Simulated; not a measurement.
Consider NaNiO2 (C2/m).

The structure is monoclinic, space group C2/m (No. 12). The conventional cell has a = 5.330 Å, b = 2.860 Å, c = 5.590 Å, α = 90.00°, β = 110.50°, γ = 90.00°. Nearest to Na lie 6 O at 2.29 to 2.34 Å. Nearest to Ni lie 6 O at 1.95 to 2.17 Å. O has 3 Ni at 1.95 to 2.17 Å and 3 Na at 2.29 to 2.34 Å nearest. Farther neighbours and most contacts between anions are not listed.

```cif
data_structure
_symmetry_space_group_name_H-M 'P 1'
_symmetry_Int_Tables_number 1
_cell_length_a 3.0244
_cell_length_b 3.0244
_cell_length_c 5.5900
_cell_angle_alpha 107.974
_cell_angle_beta 107.974
_cell_angle_gamma 56.435
_cell_volume 39.91
loop_
_atom_site_label
_atom_site_type_symbol
_atom_site_fract_x
_atom_site_fract_y
_atom_site_fract_z
_atom_site_occupancy
Na1 Na 0.50000 0.50000 0.50000 1
Ni2 Ni 0.00000 0.00000 0.00000 1
O3 O 0.27800 0.27800 0.79500 1
O4 O 0.72200 0.72200 0.20500 1
```

The cell and positions come from the Crystallography Open Database and are kept as given unless a step says otherwise. The program's search for lower electronic states was switched off, so nothing shows that the state found is the lowest. PAW set soft_2, made with PBE.

A constrained-RPA run (non-magnetic LDA; Ni eg, bands v1 to c1, 8×8×4 mesh, medium accuracy) builds 2 functions on bands 1.3 eV wide, with 1.0 electrons in the window. The bare on-site interaction is 14.3 eV and the bare J 0.60 eV.

Question: What U and J survive the screening?

On the Ni eg shell, U = 2.06 eV (14 % of the bare value), U′ = 1.30 eV, J = 0.31 eV.

The parent state is non-magnetic and the interaction static (zero frequency); U depends on the window and the orbitals, so it belongs to this model alone.

Measured cost: 5.4 min on 8 threads of Arm Neoverse V2, shared host (SCF and constrained RPA, LDA, NaNiO2, 4 atoms, k-mesh 8×8×4, cutoff 420 eV, screening k-mesh 8×8×4).

[Paths, hosts, dates, memory and timing lines, banners, echoed tables and standing remarks are left out of the program output.]

[Logs are printed without paths, hosts, clocks, repeated set-up lines and the standing remarks that a program may print on its own settings, such as how far it seeks lower states.]

[Runs of the session that timed out or met a known fault of the program may be left out.]

[Hosts, paths, dates, database ids (printed as entryN), source tags and the programs' standing remarks are cut or masked in the printed files.]
